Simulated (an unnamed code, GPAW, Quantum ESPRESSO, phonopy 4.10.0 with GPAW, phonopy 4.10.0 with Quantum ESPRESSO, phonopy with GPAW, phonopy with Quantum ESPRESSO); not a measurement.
## ZrB2 (P6/mmm): what a setting does to phonons from forces

Which setting is enough for the force constants of ZrB2 (P6/mmm)?

Main program and level: Quantum ESPRESSO 7.5; DFT LDA, scalar-relativistic, plane waves, JTH PAW pseudopotentials (first level).

## (1) The structure

It takes space group P6/mmm (No. 191, hexagonal). Conventional cell: a = 3.170 Å, b = 3.170 Å, c = 3.533 Å, α = 90.00°, β = 90.00°, γ = 120.00°. Nearest to Zr lie 12 B at 2.54 Å. B has 3 B at 1.83 Å and 6 Zr at 2.54 Å nearest. Farther neighbours are not listed.

Coordinates:

```cif
data_structure
_symmetry_space_group_name_H-M 'P 1'
_symmetry_Int_Tables_number 1
_cell_length_a 3.1700
_cell_length_b 3.1700
_cell_length_c 3.5330
_cell_angle_alpha 90.000
_cell_angle_beta 90.000
_cell_angle_gamma 120.000
_cell_volume 30.75
loop_
_atom_site_label
_atom_site_type_symbol
_atom_site_fract_x
_atom_site_fract_y
_atom_site_fract_z
_atom_site_occupancy
Zr1 Zr 0.00000 0.00000 0.00000 1
B2 B 0.33333 0.66667 0.50000 1
B3 B 0.66667 0.33333 0.50000 1
```

## (2) A probe with smearing

A cheap run with smearing and empty bands tells whether the crystal has a gap, which sets the smearing width and the k meshes later on.

This step: DFT LDA, scalar-relativistic, plane waves, PAW; PAW set soft_1 (unnamed code).

input.yaml reads:

```yaml
crystal:
  lattice:
    - [3.17, 0.0, 0.0]
    - [-1.585, 2.74530053, 0.0]
    - [0.0, 0.0, 3.533]
  atoms:
    - { symbol: Zr, position: [0.0, 0.0, 0.0] }
    - { symbol: B, position: [0.3333333333, 0.6666666667, 0.5] }
    - { symbol: B, position: [0.6666666667, 0.3333333333, 0.5] }
kpoints:
  mp_grid: { grid: [6, 6, 6] }
hamiltonian:
  xc: lda
  pseudopotentials: { kind: paw, paw: { folder: soft_1 }, xc_functional: pbe }
scf:
  occupations: { method: gaussian, width: 0.1 }
output:
  forces: true
  stress: true
  eigenvalues: true
```

The run is started by

```console
> dft run input.yaml --threads 4 --pin off --max-ram 9216MiB --backend cpu --events-out ev --progress --plain --runs-dir out
```

Numbers of over 12 decimals in the logs are rounded to 6 here.

The program printed:

```text
Engine: dft, aarch64-unknown-linux-gnu
Pseudopotentials: kind: paw
Pseudopotential: Zr, paw, valence charge 12, recommended cutoff 420 eV (normal), soft_1/Zr.paw
Pseudopotential: B, paw, valence charge 3, recommended cutoff 420 eV (normal), soft_1/B.paw
Functional definition: SPW92
  exchange = slater_x
  correlation = pw_c
Crystal: 3 atoms, lattice volume = 30.746 Å³
Basis set: ecut = 420 eV, 575 PW (Γ)
Bands: 13, of which v1, the nominal top of the filled ones, is band 9 counted from 1 (8 counted from 0)
Symmetry: 24 space group operations
Space group: P6/mmm (ITA 191), of the structure as read, at distance tolerance 3.1e-5 Å
k-points: 28 of 216
Non-local potential: Zr, projectors of the file, l = 0: 3, l = 1: 2, l = 2: 2, l = 3: 1
Non-local potential: B, projectors of the file, l = 0: 2, l = 1: 2, l = 2: 1
PAW form: soft (Blöchl's): semilocal exchange-correlation on the pseudo side does not see the compensation charge
[...]
E_core_change = 0.462069  (= ΣΔE_core)
  E_smearing   = -0.005123  (= −TS)
  E_closure    = 0.000000  (closes the sum)
  Σ components = -4380.212743   (vs F -4380.212743, Δ=0.00e0)
--- Forces (eV/Å), atoms counted from 1 ---
  atom   1  Zr    -0.00000000     0.00000000     0.00000000
  atom   2  B      0.00000000     0.00000000     0.00000000
  atom   3  B      0.00000000     0.00000000     0.00000000
  max |Σ_I F_I| component: 3.94e-31 eV/Å
--- Stress (GPa, compression-positive) ---
       -8.113585       0.000000       0.000000
        0.000000      -8.113585       0.000000
        0.000000       0.000000      -9.388826
  P = ⅓ Tr σ = -8.5387 GPa (-85.387 kbar)
--- Band table (eV; the first three rows and the last of 28) ---
  k-point 0: bands = [... 5 lower, 12.8680, 12.8680, 12.9031, 13.1859, 18.8614, 18.8614, 19.6433, 19.6433]
  k-point 1: bands = [... 5 lower, 11.2531, 13.1266, 13.1266, 14.7215, 17.4901, 17.4901, 18.8672, 18.8672]
  k-point 2: bands = [... 5 lower, 9.4967, 13.8505, 13.8505, 16.2393, 16.2393, 16.3637, 17.3036, 17.3036]
  k-point 27: bands = [... 5 lower, 6.8601, 10.6021, 12.8570, 12.8570, 19.5358, 21.5383, 21.5383, 22.0527]
[key lines of the parts left out:]
SCF converged after 7 iterations
Free energy (F): -4380.212743 eV
Fermi energy:    15.110951 eV
```

Elapsed: 0.94 s, on 4 threads of Arm Neoverse V2, shared host; peak memory 0.26 GiB.

Worked out from the results:

| Quantity | Value |
| --- | --- |
| pressure | -8.539 GPa |
| volume per atom | 10.25 Å³ |
| gap on the k-mesh | 0 eV |

No gap opens on this mesh, so smearing is kept; the start stands at -8.5 GPa.

## (3) The level's own cell, Quantum ESPRESSO LDA

A level has its own equilibrium cell, which is sought here; levels that aren't relaxed below take the first one's cell. Plane waves with JTH PAW potentials: the basis doesn't move with the atoms and converges with the cutoff.

This step: DFT LDA, scalar-relativistic, plane waves, JTH PAW pseudopotentials (Quantum ESPRESSO 7.5).

relax.py reads:

```python
import os
import numpy as np
from ase.io import read, write
from ase.calculators.espresso import Espresso, EspressoProfile
from ase.constraints import FixSymmetry
from ase.optimize import BFGS
from ase.filters import FrechetCellFilter

def calculator(label):
    return Espresso(profile=EspressoProfile(command='mpirun -n 4 pw.x -nk 4', pseudo_dir=os.path.abspath('pseudo')), directory=label,
                    pseudopotentials={'Zr': 'Zr.upf', 'B': 'B.upf'}, kpts=(15, 15, 12),
                    input_data=dict(ecutwfc=54.0, ecutrho=270.0, occupations='smearing', smearing='fd', degauss=0.00735, conv_thr=1e-10,
                                    mixing_beta=0.7, electron_maxstep=200, tprnfor=True, tstress=True))

atoms = read('POSCAR')
atoms.set_constraint(FixSymmetry(atoms, symprec=1e-3))
atoms.calc = calculator('relax')
opt = BFGS(FrechetCellFilter(atoms), trajectory='relax.traj')
if not opt.run(fmax=0.002, steps=80):
    raise RuntimeError('relaxation not converged')
print('cell', atoms.cell.cellpar().round(4), 'volume per atom', round(atoms.get_volume() / len(atoms), 4))
```

POSCAR reads:

```
Zr B 
 1.0000000000000000
     3.1699999999999999    0.0000000000000000    0.0000000000000000
    -1.5850000000000000    2.7453005300000002    0.0000000000000000
     0.0000000000000000    0.0000000000000000    3.5329999999999999
 Zr  B  
   1   2
Direct
  0.0000000000000000  0.0000000000000000  0.0000000000000000
  0.3333333333000000  0.6666666667000001  0.5000000000000000
  0.6666666667000000  0.3333333333000000  0.5000000000000000
```

The run is started by

```console
> python relax.py
```

The program printed:

```text
[clock times left out]
Step          Energy          fmax
BFGS:    0    -4373.688662        0.582073
BFGS:    1    -4373.701142        0.453519
BFGS:    2    -4373.720340        0.025455
BFGS:    3    -4373.720376        0.016718
BFGS:    4    -4373.720382        0.015885
BFGS:    5    -4373.720401        0.004064
BFGS:    6    -4373.720401        0.000744
cell [  3.1322   3.1322   3.4883  90.      90.     120.    ] volume per atom 9.8792
```

Relaxation path:

```tsv
step	energy less that of the first step (eV)	volume (Å³)
1	0.0000	30.75
2	-0.0125	30.50
3	-0.0317	29.61
4	-0.0317	29.64
5	-0.0317	29.64
6	-0.0317	29.64
7	-0.0317	29.64
```

```tsv
conventional cell, symmetrised	before	after	change
a (Å)	3.170	3.132	-1.2 %
b (Å)	3.170	3.132	-1.2 %
c (Å)	3.533	3.488	-1.3 %
volume (Å³/atom)	10.25	9.88	-3.6 %
```

Final coordinates:

```xyz
3
Lattice="3.1322 0.0000 0.0000 -1.5661 2.7126 0.0000 0.0000 0.0000 3.4883" Properties=species:S:1:pos:R:3 pbc="T T T"
Zr    0.0000    0.0000    0.0000
B     0.0000    1.8084    1.7441
B     1.5661    0.9042    1.7441
```

Numbers from this step:

```yaml
volume_per_atom: 9.879 Å³
```

The cutoff is raised for this step, since the stress converges more slowly than the forces and a low one would shrink the cell.

## (4) Forces on displaced atoms, Quantum ESPRESSO LDA (own cell)

At the zone centre all cells move alike, so single atoms of the unit cell are moved, by 0.02 Å along the few directions that symmetry leaves unlike. A plane-wave run of another program serves as the yardstick of the series.

forces.py reads:

```python
import os
import numpy as np
from ase.io import read, write
from ase.calculators.espresso import Espresso, EspressoProfile
from glob import glob

def calculator(label):
    return Espresso(profile=EspressoProfile(command='mpirun -n 4 pw.x -nk 4', pseudo_dir=os.path.abspath('pseudo')), directory=label,
                    pseudopotentials={'Zr': 'Zr.upf', 'B': 'B.upf'}, kpts=(15, 15, 12),
                    input_data=dict(ecutwfc=40.0, ecutrho=200.0, occupations='smearing', smearing='fd', degauss=0.00735, conv_thr=1e-10,
                                    mixing_beta=0.7, electron_maxstep=200, tprnfor=True, tstress=False))

forces = []
for name in sorted(glob('POSCAR-*')):
    atoms = read(name, format='vasp')
    atoms.calc = calculator(name.replace('POSCAR', 'disp'))
    forces.append(atoms.get_forces())
    print(name, 'energy', round(atoms.get_potential_energy(), 6), 'eV  largest force', round(float(abs(forces[-1]).max()), 5), 'eV/A', flush=True)
np.save('forces.npy', np.array(forces))
```

POSCAR reads:

```
Zr B 
 1.0000000000000000
     3.1322125028572096    0.0000000000000000    0.0000000000000000
    -1.5661062764286056    2.7125755830918252    0.0000000000000000
     0.0000000000000000    0.0000000000000000    3.4882754999999999
 Zr  B  
   1   2
Direct
  0.0000000000000000  0.0000000000000000  0.0000000000000000
  0.3333333333333333  0.6666666666666666  0.5000000000000000
  0.6666666666666666  0.3333333333333333  0.5000000000000000
```

displace.py reads:

```python
import phonopy
from phonopy.interface.calculator import read_crystal_structure, write_supercells_with_displacements

cell, info = read_crystal_structure('POSCAR', interface_mode='vasp')
ph = phonopy.Phonopy(cell, supercell_matrix=[1, 1, 1], primitive_matrix='P')
ph.generate_displacements(distance=0.02)
write_supercells_with_displacements('vasp', ph.supercell, ph.supercells_with_displacements)
ph.save('phonopy_disp.yaml')
print(len(ph.supercells_with_displacements), 'displaced supercells of', len(ph.supercell), 'atoms')
```

The run is started by

```console
> python displace.py
> python forces.py
```

The program printed:

```text
POSCAR-001 energy -4373.703173 eV  largest force 0.22923 eV/A
POSCAR-002 energy -4373.703532 eV  largest force 0.21543 eV/A
```

The largest force components lie between 0.22 and 0.23 eV/Å. The forces are taken at 40 Ry, well under the cutoff of the relaxation, so they carry a larger basis error.

## (5) From forces to phonons, Quantum ESPRESSO LDA (own cell)

Forces over shifts give the constants, symmetry fills in the rest, and the drift of the forces is removed so that the acoustic modes vanish at Γ.

phonons.py reads:

```python
import numpy as np
import phonopy

ph = phonopy.load('phonopy_disp.yaml', produce_fc=False, is_nac=False)
f = np.load('forces.npy')
ph.forces = f - f.mean(axis=1, keepdims=True)
ph.produce_force_constants()
ph.symmetrize_force_constants()
ph.run_qpoints([[0, 0, 0]])
print('THz', np.round(ph.qpoints.frequencies[0], 3))
ph.set_irreps([0, 0, 0], degeneracy_tolerance=0.05)
ph.show_irreps()
```

The run is started by

```console
> python phonons.py
```

The program printed:

```text
THz [-0.     0.     0.    14.046 14.046 14.676 17.377 23.863 23.863]

-------------------------------
  Irreducible representations
-------------------------------
q-point: [0. 0. 0.]
Point group: 6/mmm
Point group at q-point: 6/mmm

Original rotation matrices:

     1         2         3         4         5         6
 --------  --------  --------  --------  --------  --------
  1  0  0  -1  0  0   1 -1  0  -1  1  0   0 -1  0   0  1  0
  0  1  0   0 -1  0   1  0  0  -1  0  0   1 -1  0  -1  1  0
  0  0  1   0  0 -1   0  0  1   0  0 -1   0  0  1   0  0 -1

     7         8         9        10        11        12
 --------  --------  --------  --------  --------  --------
 -1  0  0   1  0  0  -1  1  0   1 -1  0   0  1  0   0 -1  0
  0 -1  0   0  1  0  -1  0  0   1  0  0  -1  1  0   1 -1  0
  0  0  1   0  0 -1   0  0  1   0  0 -1   0  0  1   0  0 -1

    13        14        15        16        17        18
 --------  --------  --------  --------  --------  --------
  0 -1  0   0  1  0  -1  0  0   1  0  0  -1  1  0   1 -1  0
 -1  0  0   1  0  0  -1  1  0   1 -1  0   0  1  0   0 -1  0
  0  0 -1   0  0  1   0  0 -1   0  0  1   0  0 -1   0  0  1

    19        20        21        22        23        24
 --------  --------  --------  --------  --------  --------
  0  1  0   0 -1  0   1  0  0  -1  0  0   1 -1  0  -1  1  0
  1  0  0  -1  0  0   1 -1  0  -1  1  0   0 -1  0   0  1  0
  0  0 -1   0  0  1   0  0 -1   0  0  1   0  0 -1   0  0  1

Transformation matrix:

 1.000  0.000  0.000
 0.000  1.000  0.000
 0.000  0.000  1.000

Rotation matrices after transformation matrix:

     E         i        C6        S3        C3        S6
 --------  --------  --------  --------  --------  --------
  1  0  0  -1  0  0   1 -1  0  -1  1  0   0 -1  0   0  1  0
  0  1  0   0 -1  0   1  0  0  -1  0  0   1 -1  0  -1  1  0
  0  0  1   0  0 -1   0  0  1   0  0 -1   0  0  1   0  0 -1

    C2        sgh       C3        S6        C6        S3
 --------  --------  --------  --------  --------  --------
 -1  0  0   1  0  0  -1  1  0   1 -1  0   0  1  0   0 -1  0
  0 -1  0   0  1  0  -1  0  0   1  0  0  -1  1  0   1 -1  0
  0  0  1   0  0 -1   0  0  1   0  0 -1   0  0  1   0  0 -1

   C2''       sgv       C2'       sgd      C2''       sgv
 --------  --------  --------  --------  --------  --------
  0 -1  0   0  1  0  -1  0  0   1  0  0  -1  1  0   1 -1  0
 -1  0  0   1  0  0  -1  1  0   1 -1  0   0  1  0   0 -1  0
  0  0 -1   0  0  1   0  0 -1   0  0  1   0  0 -1   0  0  1

    C2'       sgd      C2''       sgv       C2'       sgd
 --------  --------  --------  --------  --------  --------
  0  1  0   0 -1  0   1  0  0  -1  0  0   1 -1  0  -1  1  0
  1  0  0  -1  0  0   1 -1  0  -1  1  0   0 -1  0   0  1  0
  0  0 -1   0  0  1   0  0 -1   0  0  1   0  0 -1   0  0  1

Character table:

  1 (   0.000): Not found. Try adjusting tolerance value in IRREPS.
    ( 3,   0.0) ( 3, 180.0) ( 2,   0.0) ( 2, 180.0) ( 0,   0.0) ( 0,   0.0)
    ( 1, 180.0) ( 1,   0.0) ( 0,   0.0) ( 0,   0.0) ( 2,   0.0) ( 2, 180.0)
    ( 1, 180.0) ( 1,   0.0) ( 1, 180.0) ( 1,   0.0) ( 1, 180.0) ( 1,   0.0)
    ( 1, 180.0) ( 1,   0.0) ( 1, 180.0) ( 1,   0.0) ( 1, 180.0) ( 1,   0.0)

  4 (  14.046): E1u
    ( 2,   0.0) ( 2, 180.0) ( 1,   0.0) ( 1, 180.0) ( 1, 180.0) ( 1,   0.0)
    ( 2, 180.0) ( 2,   0.0) ( 1, 180.0) ( 1,   0.0) ( 1,   0.0) ( 1, 180.0)
    ( 0,   0.0) ( 0,   0.0) ( 0,   0.0) ( 0,   0.0) ( 0,   0.0) ( 0,   0.0)
    ( 0,   0.0) ( 0,   0.0) ( 0,   0.0) ( 0,   0.0) ( 0,   0.0) ( 0,   0.0)

  6 (  14.676): A2u
    ( 1,   0.0) ( 1, 180.0) ( 1,   0.0) ( 1, 180.0) ( 1,   0.0) ( 1, 180.0)
    ( 1,   0.0) ( 1, 180.0) ( 1,   0.0) ( 1, 180.0) ( 1,   0.0) ( 1, 180.0)
    ( 1, 180.0) ( 1,   0.0) ( 1, 180.0) ( 1,   0.0) ( 1, 180.0) ( 1,   0.0)
    ( 1, 180.0) ( 1,   0.0) ( 1, 180.0) ( 1,   0.0) ( 1, 180.0) ( 1,   0.0)

  7 (  17.377): B1g
    ( 1,   0.0) ( 1,   0.0) ( 1, 180.0) ( 1, 180.0) ( 1,   0.0) ( 1,   0.0)
    ( 1, 180.0) ( 1, 180.0) ( 1,   0.0) ( 1,   0.0) ( 1, 180.0) ( 1, 180.0)
    ( 1, 180.0) ( 1, 180.0) ( 1,   0.0) ( 1,   0.0) ( 1, 180.0) ( 1, 180.0)
    ( 1,   0.0) ( 1,   0.0) ( 1, 180.0) ( 1, 180.0) ( 1,   0.0) ( 1,   0.0)

  8 (  23.863): E2g
    ( 2,   0.0) ( 2,   0.0) ( 1, 180.0) ( 1, 180.0) ( 1, 180.0) ( 1, 180.0)
    ( 2,   0.0) ( 2,   0.0) ( 1, 180.0) ( 1, 180.0) ( 1, 180.0) ( 1, 180.0)
    ( 0,   0.0) ( 0,   0.0) ( 0,   0.0) ( 0,   0.0) ( 0,   0.0) ( 0,   0.0)
    ( 0,   0.0) ( 0,   0.0) ( 0,   0.0) ( 0,   0.0) ( 0,   0.0) ( 0,   0.0)
```

Worked out from the results:

```yaml
highest_optical_zone_centre_mode_no_lo_to_term: 796.0 cm⁻¹
lowest_optical_zone_centre_mode: 468.5 cm⁻¹
```

No LO-TO term; unit eigenvectors of the mass-weighted matrix. Modes at Γ, with each element's share of the kinetic energy:

```tsv
mode	frequency (cm⁻¹)	Zr %	B %
1	0.0	81	19
2	0.0	81	19
3	0.0	81	19
4	468.5	19	81
5	468.5	19	81
6	489.5	19	81
7	579.6	0	100
8	796.0	0	100
9	796.0	0	100
```

Displacements in mode 5 (468.5 cm⁻¹), the largest set to 1:
```
Zr1 -0.24  0.00  0.00
B2   1.00  0.00  0.00
B3   1.00  0.00  0.00
```

Displacements in mode 6 (489.5 cm⁻¹), the largest set to 1:
```
Zr1  0.00  0.00 -0.24
B2   0.00  0.00  1.00
B3   0.00  0.00  1.00
```

The lowest optical mode at Γ lies at 469 cm⁻¹.

## (6) Displaced cells, cutoff 800 eV

The cutoff sets the plane-wave basis or, with atomic orbitals, the real-space grid on which the energy ripples as atoms move; second derivatives magnify both errors, so it is scanned. Plane waves don't move with the atoms and converge with the cutoff; the PAW setups add fixed atomic parts.

This step: DFT LDA, scalar-relativistic, plane waves, GPAW PAW setups (GPAW 26.7.0).

forces.py reads:

```python
import os
import numpy as np
from ase.io import read, write
from gpaw import GPAW, PW, FermiDirac
from glob import glob
from ase.parallel import parprint, world

def calculator(label):
    return GPAW(mode=PW(800), xc='LDA', kpts={'size': (15, 15, 12), 'gamma': True}, occupations=FermiDirac(0.1),
                convergence={'forces': 1e-4, 'density': 1e-7}, maxiter=200, txt=label + '.txt')

forces = []
for name in sorted(glob('POSCAR-*')):
    atoms = read(name, format='vasp')
    atoms.calc = calculator(name.replace('POSCAR', 'disp'))
    forces.append(atoms.get_forces())
    parprint(name, 'energy', round(atoms.get_potential_energy(), 6), 'eV  largest force', round(float(abs(forces[-1]).max()), 5), 'eV/A', flush=True)
if world.rank == 0:
    np.save('forces.npy', np.array(forces))
```

POSCAR is that of step 4.

displace.py is that of step 4.

The run is started by

```console
> python displace.py
> mpirun -n 4 gpaw python forces.py
```

The program printed:

```text
POSCAR-001 energy -26.457825 eV  largest force 0.22414 eV/A
POSCAR-002 energy -26.458141 eV  largest force 0.21539 eV/A
```

The largest force component is 0.22 eV/Å.

## (7) From forces to phonons, cutoff 800 eV

phonons.py is that of step 5.

The run is started by

```console
> python phonons.py
```

The program printed:

```text
THz [-0.     0.     0.    13.975 13.975 14.512 17.303 23.894 23.894]

-------------------------------
  Irreducible representations
-------------------------------
q-point: [0. 0. 0.]
Point group: 6/mmm
Point group at q-point: 6/mmm

Original rotation matrices:

     1         2         3         4         5         6
 --------  --------  --------  --------  --------  --------
  1  0  0  -1  0  0   1 -1  0  -1  1  0   0 -1  0   0  1  0
  0  1  0   0 -1  0   1  0  0  -1  0  0   1 -1  0  -1  1  0
  0  0  1   0  0 -1   0  0  1   0  0 -1   0  0  1   0  0 -1

     7         8         9        10        11        12
 --------  --------  --------  --------  --------  --------
[...]
13        14        15        16        17        18
 --------  --------  --------  --------  --------  --------
[...]
19        20        21        22        23        24
[...]
Transformation matrix:

 1.000  0.000  0.000
 0.000  1.000  0.000
 0.000  0.000  1.000

Rotation matrices after transformation matrix:

     E         i        C6        S3        C3        S6
[...]
C2        sgh       C3        S6        C6        S3
[...]
C2''       sgv       C2'       sgd      C2''       sgv
 --------  --------  --------  --------  --------  --------
[...]
C2'       sgd      C2''       sgv       C2'       sgd
 --------  --------  --------  --------  --------  --------
[...]
1  0  0  -1  0  0   1 -1  0  -1  1  0   0 -1  0   0  1  0
  0  0 -1   0  0  1   0  0 -1   0  0  1   0  0 -1   0  0  1

Character table:

  1 (  -0.000): Not found. Try adjusting tolerance value in IRREPS.
    ( 3,   0.0) ( 3, 180.0) ( 2,   0.0) ( 2, 180.0) ( 0,   0.0) ( 0,   0.0)
    ( 1, 180.0) ( 1,   0.0) ( 0,   0.0) ( 0,   0.0) ( 2,   0.0) ( 2, 180.0)
    ( 1, 180.0) ( 1,   0.0) ( 1, 180.0) ( 1,   0.0) ( 1, 180.0) ( 1,   0.0)
[...]
4 (  13.975): E1u
[...]
6 (  14.512): A2u
[...]
7 (  17.303): B1g
[...]
8 (  23.894): E2g
[...]
( 0,   0.0) ( 0,   0.0) ( 0,   0.0) ( 0,   0.0) ( 0,   0.0) ( 0,   0.0)
    ( 0,   0.0) ( 0,   0.0) ( 0,   0.0) ( 0,   0.0) ( 0,   0.0) ( 0,   0.0)
```

The highest optical mode goes from 796.0 cm⁻¹ in the first run to 797.0 cm⁻¹ in the same cell.

## (8) Side by side: Quantum ESPRESSO LDA JTH PAW 40 (own cell) and GPAW LDA 800

Modes are matched by rank at each shared wavevector, so modes of unlike symmetry can be paired where their order differs.

Numbers from this step:

```
root-mean-square difference : 2.87 cm⁻¹
largest difference          : 5.47 cm⁻¹
```

Mode numbers are those of the first run; the acoustic modes at Γ are left out. Frequencies side by side, by row:

```tsv
q (reciprocal lattice)	mode	Quantum ESPRESSO LDA JTH PAW 40 (own cell) (cm⁻¹)	GPAW LDA 800 (cm⁻¹)
0 0 0	4	468.5	466.1
0 0 0	5	468.5	466.1
0 0 0	6	489.5	484.1
0 0 0	7	579.6	577.2
0 0 0	8	796	797
0 0 0	9	796	797
```

The largest difference on the solved modes is 5.5 cm⁻¹, 0.69 % of the first level's highest frequency, between 490 and 484 cm⁻¹ as paired by rank.

## (9) Displaced cells, cutoff 200 eV

forces.py, as its differences from that of step 6:

```diff
@@ -8,3 +8,3 @@
 def calculator(label):
-    return GPAW(mode=PW(800), xc='LDA', kpts={'size': (15, 15, 12), 'gamma': True}, occupations=FermiDirac(0.1),
+    return GPAW(mode=PW(200), xc='LDA', kpts={'size': (15, 15, 12), 'gamma': True}, occupations=FermiDirac(0.1),
                 convergence={'forces': 1e-4, 'density': 1e-7}, maxiter=200, txt=label + '.txt')
```

POSCAR is that of step 6.

displace.py is that of step 6.

The run is started by

```console
> python displace.py
> mpirun -n 4 gpaw python forces.py
```

The program printed:

```text
POSCAR-001 energy -24.338408 eV  largest force 0.22915 eV/A
POSCAR-002 energy -24.338404 eV  largest force 0.27482 eV/A
```

The largest force components lie between 0.23 and 0.27 eV/Å.

(Part 1 of 2 ends here.)

[Host names and launcher messages were left out of these logs when they were recorded.]

[Logs are printed without paths, hosts, clocks, repeated set-up lines and the standing remarks that a program may print on its own settings, such as how far it seeks lower states.]

[Hosts, paths, dates, database ids (printed as entryN), source tags and the programs' standing remarks are cut or masked in the printed files.]
